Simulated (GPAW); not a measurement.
Two runs on SiC (Moissanite).

```
Si C
1.0
     3.07600    0.00000    0.00000
    -1.53800    2.66389    0.00000
     0.00000    0.00000    5.04800
Si C
2 2
Cartesian
  0.0000 1.7759 0.0000
  1.5380 0.8880 2.5240
  0.0000 1.7759 1.9435
  1.5380 0.8880 4.4675
```

The cell and positions come from the Crystallography Open Database and are kept as given unless a step says otherwise.

The first (GPAW, G0W0 on PBE, PAW, 6×6×4 mesh, 172 bands, screening to 150 eV, Godby-Needs plasmon pole) moved the gap on the mesh from 2.31 eV to 3.04 eV.

**Question.** What gap does the second give (GPAW, G0W0 with rALDA vertex on PBE, PAW, 6×6×4 mesh, 80 bands, screening to 90 eV, Godby-Needs plasmon pole)?

3.05 eV, that is +0.01 eV from the first. 

These stock PAW sets were not made for GW.

In the G0W0 with rALDA vertex run levels were corrected at 3 k points alone, so a gap called «on the mesh» is the least over those, and an edge elsewhere would be missed.

Wall times in the study that this comes from, which may hold more runs than are used here (GPAW, PBE, SiC, 4 atoms, k-mesh 6×6×4, cutoff 600 eV), all on 4 MPI ranks of Intel Xeon Platinum 8559C (Emerald Rapids), shared host:

| run | bands | screening cutoff | frequencies | wall time |
| --- | --- | --- | --- | --- |
| states at fixed density | 182 | – | – | 13 s |
| GW | 172 | 150 eV | plasmon pole | 12 min |
| GW | 80 | 90 eV | plasmon pole | 2.1 min |

Each time is that of one step. Some steps read the files of earlier runs, which need not all be listed here.

[Paths, hosts, dates, memory and timing lines, banners, echoed tables and standing remarks are left out of the program output.]

[Logs are printed without paths, hosts, clocks, repeated set-up lines and the standing remarks that a program may print on its own settings, such as how far it seeks lower states.]

[Runs of the session that timed out or met a known fault of the program may be left out.]

[Hosts, paths, dates, database ids (printed as entryN), source tags and the programs' standing remarks are cut or masked in the printed files.]
